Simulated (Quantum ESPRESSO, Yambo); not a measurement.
An input for Yambo 5.3.0 (NaYS2 (R-3m)):

```
HF_and_locXC
gw0
dyson
ppa
em1d
rim_cut
RandQpts= 1000000
RandGvec= 1 RL
EXXRLvcs= 76 Ry
VXCRLvcs= 304 Ry
Chimod= "HARTREE"
% BndsRnXp
 1 | 169 |
%
NGsBlkXp= 10 Ry
% LongDrXp
 1 | 1 | 1 |
%
% GbndRnge
 1 | 169 |
%
DysSolver= "n"
ExtendOut
PPAPntXp= 27.21138 eV
% QPkrange
 1 | 1 | 15 | 18 |
 3 | 3 | 15 | 18 |
%
```

```sh
OMP_NUM_THREADS=1 mpirun -n 4 yambo -F gw10.in -J gw10 -C gw10 > gw10.log
```

The stored states that it reads are on a 2×2×2 mesh. Symmetry: R-3m, No. 166, trigonal system. Conventional cell: a = 3.960 Å, b = 3.960 Å, c = 19.867 Å, α = 90.00°, β = 90.00°, γ = 120.00°. Nearest to Na lie 6 S at 2.91 Å. Nearest to Y lie 6 S at 2.74 Å. Nearest to S lie 3 Y at 2.74 Å and 3 Na at 2.91 Å. Farther neighbours and most contacts between anions are not listed.

**Question.** How long will it take on 4 MPI ranks of Arm Neoverse V1, shared host, and how much memory?

It took 47 s; on shared hardware allow 24 s to 94 s. Peak host memory was 2.3 GiB.

The screening grows as filled bands × empty bands × pairs of k points, times the square of the screening basis for the matrix.

[Paths, hosts, dates, memory and timing lines, banners, echoed tables and standing remarks are left out of the program output.]

[Logs are printed without paths, hosts, clocks, repeated set-up lines and the standing remarks that a program may print on its own settings, such as how far it seeks lower states.]

[Runs of the session that timed out or met a known fault of the program may be left out.]

[Hosts, paths, dates, database ids (printed as entryN), source tags and the programs' standing remarks are cut or masked in the printed files.]

[This study's Quantum ESPRESSO runs used version 7.5.]
